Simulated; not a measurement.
## Collinear magnetic orders of Ni3Pt

Wanted: the moments of Ni3Pt and the energy of each order that was tried.

Main program and level: unnamed code; PBEsol; plane-wave spin-polarised DFT, collinear, default PAW files, self-consistent single point.

This is a report of a sequence of runs, with most program output left out.

## Step 1: Set-up

It takes space group Pm-3m (No. 221, cubic). The conventional cell has a = 3.625 Å, b = 3.625 Å, c = 3.625 Å, α = 90.00°, β = 90.00°, γ = 90.00°. Ni has 8 Ni at 2.56 Å and 4 Pt at 2.56 Å nearest. Pt has 12 Ni at 2.56 Å nearest. Farther neighbours are not listed.

## Step 2: Run 1 (ferro +++)

A self-consistent run from these starting moments shows which magnetic state they lead to.

All moments start parallel, the simplest order.

Input file input.yaml:

```yaml
crystal:
  lattice:
    - [3.62456679, 0.0, 0.0]
    - [0.0, 3.62456679, 0.0]
    - [0.0, 0.0, 3.62456679]
  atoms:
    - { symbol: Ni, position: [0.5, 0.0, 0.5], spin: 1.0 }
    - { symbol: Ni, position: [0.0, 0.5, 0.5], spin: 1.0 }
    - { symbol: Ni, position: [0.5, 0.5, 0.0], spin: 1.0 }
    - { symbol: Pt, position: [0.0, 0.0, 0.0] }
magnetization:
  spin_polarized: true
kpoints:
  mp_grid: { grid: [10, 10, 10] }
hamiltonian:
  xc: pbesol
scf:
  occupations: { method: fermi_dirac, width: 0.1 }
checkpoint:
  write: ground.run
  compress: false
  write_wavefunctions: false
  write_every: 100000
```

On the command line:

```sh
$ dft run input.yaml --threads 4 --pin off --max-ram 8192MiB --backend cpu --events-out ev --progress --plain --runs-dir out
```

It took 6.6 s on 4 threads of Arm Neoverse V1, shared host; peak memory 0.54 GiB; 24 s of CPU time.

Site moment by atom:

| atom | site moment (μB) |
| --- | --- |
| Ni1 | 0.685 |
| Ni2 | 0.685 |
| Ni3 | 0.685 |
| Pt4 | 0.313 |

The run ends ferromagnetic, with moments up to 0.685 μB.

## Step 3: Start 2: antiferro q=(0,0,1/2) +−−++−

Wavevectors q are in fractions of the reciprocal vectors of the first cell as typed.

Now an order with opposed moments, at the same cutoff and smearing.

This order needs a doubled cell of 8 atoms.

input.yaml, the sections that differ from step 2:

```yaml
crystal:
  lattice:
    - [3.62456679, 0.0, 0.0]
    - [0.0, 3.62456679, 0.0]
    - [0.0, 0.0, 7.24913358]
  atoms:
    - { symbol: Ni, position: [0.5, 0.0, 0.25], spin: 1.0 }
    - { symbol: Ni, position: [0.5, 0.0, 0.75], spin: -1.0 }
    - { symbol: Ni, position: [0.0, 0.5, 0.25], spin: -1.0 }
    - { symbol: Ni, position: [0.0, 0.5, 0.75], spin: 1.0 }
    - { symbol: Ni, position: [0.5, 0.5, 0.0], spin: 1.0 }
    - { symbol: Ni, position: [0.5, 0.5, 0.5], spin: -1.0 }
    - { symbol: Pt, position: [0.0, 0.0, 0.0] }
    - { symbol: Pt, position: [0.0, 0.0, 0.5] }
kpoints:
  mp_grid: { grid: [10, 10, 5] }
output:
  write_density: true
  write_potential: true
  elf: true
  volumetric_format: npy
# magnetization, hamiltonian, scf, checkpoint: as in step 2
```

It took 6.4 min on 4 threads; peak memory 3.6 GiB.

The run was cut off at its time limit.

The program's message: “Error: SIGTERM received: cancelled ahead of the end of the searches for a lower state and the checks behind the self-consistent cycle: the result that stood is reported, with what was made of it, and …”

## Step 4: Run 3 (antiferro q=(1/2,1/2,1/2) +−+−+−)

The density is converged from the given moments; the state reached depends on that start.

This order needs a doubled cell of 8 atoms.

input.yaml, the sections that differ from step 3:

```yaml
crystal:
  lattice:
    - [7.24913358, 0.0, 0.0]
    - [3.62456679, 3.62456679, 0.0]
    - [3.62456679, 0.0, 3.62456679]
  atoms:
    - { symbol: Ni, position: [0.0, 0.0, 0.5], spin: 1.0 }
    - { symbol: Ni, position: [0.5, 0.0, 0.5], spin: -1.0 }
    - { symbol: Ni, position: [0.5, 0.5, 0.5], spin: 1.0 }
    - { symbol: Ni, position: [0.0, 0.5, 0.5], spin: -1.0 }
    - { symbol: Ni, position: [0.0, 0.5, 0.0], spin: 1.0 }
    - { symbol: Ni, position: [0.5, 0.5, 0.0], spin: -1.0 }
    - { symbol: Pt, position: [0.0, 0.0, 0.0] }
    - { symbol: Pt, position: [0.5, 0.0, 0.0] }
kpoints:
  mp_grid: { grid: [5, 10, 10] }
# magnetization, hamiltonian, scf, checkpoint: as in step 3
# output: removed
```

Run time: 4.2 min. Hardware: 4 threads; peak memory 3.4 GiB; 16 min of CPU time.

Site moment by atom:

| atom | site moment (μB) |
| --- | --- |
| Ni1 | -0.685 |
| Ni2 | -0.685 |
| Ni3 | -0.685 |
| Ni4 | -0.685 |
| Ni5 | -0.685 |
| Ni6 | -0.685 |
| Pt7 | -0.313 |
| Pt8 | -0.313 |

The run ends ferromagnetic, with moments up to 0.685 μB; some typed moments turned over.

## Step 5: Run 4 (antiferro q=(0,0,1/2) +−+−+−)

The cell is doubled to 8 atoms to hold this order.

This run holds the same structure in another cell (a 7.249 → 3.625 Å, b 5.126 → 3.625 Å, c 5.126 → 7.249 Å, α 60.0 → 90.0°, β 45.0 → 90.0°, γ 45.0 → 90.0°).

input.yaml, the sections that differ from step 4:

```yaml
crystal:
  lattice:
    - [3.62456679, 0.0, 0.0]
    - [0.0, 3.62456679, 0.0]
    - [0.0, 0.0, 7.24913358]
  atoms:
    - { symbol: Ni, position: [0.5, 0.0, 0.25], spin: 1.0 }
    - { symbol: Ni, position: [0.5, 0.0, 0.75], spin: -1.0 }
    - { symbol: Ni, position: [0.0, 0.5, 0.25], spin: 1.0 }
    - { symbol: Ni, position: [0.0, 0.5, 0.75], spin: -1.0 }
    - { symbol: Ni, position: [0.5, 0.5, 0.0], spin: 1.0 }
    - { symbol: Ni, position: [0.5, 0.5, 0.5], spin: -1.0 }
    - { symbol: Pt, position: [0.0, 0.0, 0.0] }
    - { symbol: Pt, position: [0.0, 0.0, 0.5] }
kpoints:
  mp_grid: { grid: [10, 10, 5] }
# magnetization, hamiltonian, scf, checkpoint: as in step 4
```

It took 6.4 min on 4 threads; peak memory 3.5 GiB.

The run was cut off at its time limit.

The program's message: “Error: SIGTERM received: cancelled ahead of the end of the searches for a lower state and the checks behind the self-consistent cycle: the result that stood is reported, with what was made of it, and …”

## Step 6: Start 5: ferri ++−

input.yaml, the sections that differ from step 5:

```yaml
crystal:
  lattice:
    - [3.62456679, 0.0, 0.0]
    - [0.0, 3.62456679, 0.0]
    - [0.0, 0.0, 3.62456679]
  atoms:
    - { symbol: Ni, position: [0.5, 0.0, 0.5], spin: 1.0 }
    - { symbol: Ni, position: [0.0, 0.5, 0.5], spin: 1.0 }
    - { symbol: Ni, position: [0.5, 0.5, 0.0], spin: -1.0 }
    - { symbol: Pt, position: [0.0, 0.0, 0.0] }
kpoints:
  mp_grid: { grid: [10, 10, 10] }
# magnetization, hamiltonian, scf, checkpoint: as in step 5
```

It took 17 s on 4 threads; peak memory 0.72 GiB.

The run ends ferromagnetic, with moments up to 0.685 μB; some typed moments turned over.

## Step 7: Run 6 (antiferro q=(0,1/2,1/2) +−+−+−)

The cell is doubled to 8 atoms to hold this order.

input.yaml, the sections that differ from step 6:

```yaml
crystal:
  lattice:
    - [3.62456679, 0.0, 0.0]
    - [0.0, 7.24913358, 0.0]
    - [0.0, 3.62456679, 3.62456679]
  atoms:
    - { symbol: Ni, position: [0.5, 0.75, 0.5], spin: 1.0 }
    - { symbol: Ni, position: [0.5, 0.25, 0.5], spin: -1.0 }
    - { symbol: Ni, position: [0.0, 0.0, 0.5], spin: 1.0 }
    - { symbol: Ni, position: [0.0, 0.5, 0.5], spin: -1.0 }
    - { symbol: Ni, position: [0.5, 0.25, 0.0], spin: 1.0 }
    - { symbol: Ni, position: [0.5, 0.75, 0.0], spin: -1.0 }
    - { symbol: Pt, position: [0.0, 0.0, 0.0] }
    - { symbol: Pt, position: [0.0, 0.5, 0.0] }
kpoints:
  mp_grid: { grid: [10, 5, 10] }
# magnetization, hamiltonian, scf, checkpoint: as in step 6
```

Elapsed: 6.4 min, on 4 threads; peak memory 5.7 GiB.

The run was cut off at its time limit.

The program's message: “Error: SIGTERM received: cancelled ahead of the end of the searches for a lower state and the checks behind the self-consistent cycle: the result that stood is reported, with what was made of it, and …”

## Step 8: Energies of the orders

Lowest of the starts tried; no proof of the ground state; «order kept» is no where a typed moment turned over or fell under 0.15 μB. Ranking, by row:

| typed order | final state | order kept | energy over the lowest (meV an atom) | energy (meV a magnetic atom) | largest moment (μB) | net moment (μB a cell) | atoms |
| --- | --- | --- | --- | --- | --- | --- | --- |
| antiferro q=(1/2,1/2,1/2) +-+-+- | ferromagnetic | no | 0 | 0 | 0.685 | -4.554 | 8 |
| ferro +++ | ferromagnetic | yes | 0 | 0.001 | 0.685 | 2.277 | 4 |
| ferri ++- | ferromagnetic | no | 0 | 0.001 | 0.685 | 2.277 | 4 |

## Step 9: Summary of results

| Property | Result |
| --- | --- |
| lowest state found | ferromagnetic (typed antiferro q=(1/2,1/2,1/2) +−+−+−) |
| largest site moment in that state | 0.685 μB |
| net moment a cell in that state | -4.55 μB |

In words: Of the runs that finished, the ferromagnetic state from the start «antiferro q=(1/2,1/2,1/2) +−+−+−» lies lowest, with moments up to 0.685 μB. 2 of 3 starts lost or turned typed moments, so their energies belong to the state reached, not the one typed. Not in the ranking, since the run did not finish: «antiferro q=(0,0,1/2) +−−++−», «antiferro q=(0,0,1/2) +−+−+−» and «antiferro q=(0,1/2,1/2) +−+−+−».

Caveats: Only free energies at a smearing of 0.1 eV are compared; with states at the Fermi level the differences shift at zero width. Only 1 distinct end states were reached, which is no proof of the ground state: further patterns and wavevectors are not in the ranking. The cell is a computed entry of a database, at its computed volume; whether it is the phase that this substance takes at low temperature was not checked, so the results belong to this structure alone. The self-consistent state leaves out spin–orbit coupling, though moments sit on 4d or 5d atoms.

[Logs and program files are shortened in this print: banners, set-up blocks, solver, clock and traceback lines can be left out without a mark of their own.]

[Logs are printed without paths, hosts, clocks, repeated set-up lines and the standing remarks that a program may print on its own settings, such as how far it seeks lower states.]

[Hosts, paths, dates, database ids (printed as entryN), source tags and the programs' standing remarks are cut or masked in the printed files.]

[Where a cell is said to come from a database of computed structures, the database is the Materials Project.]
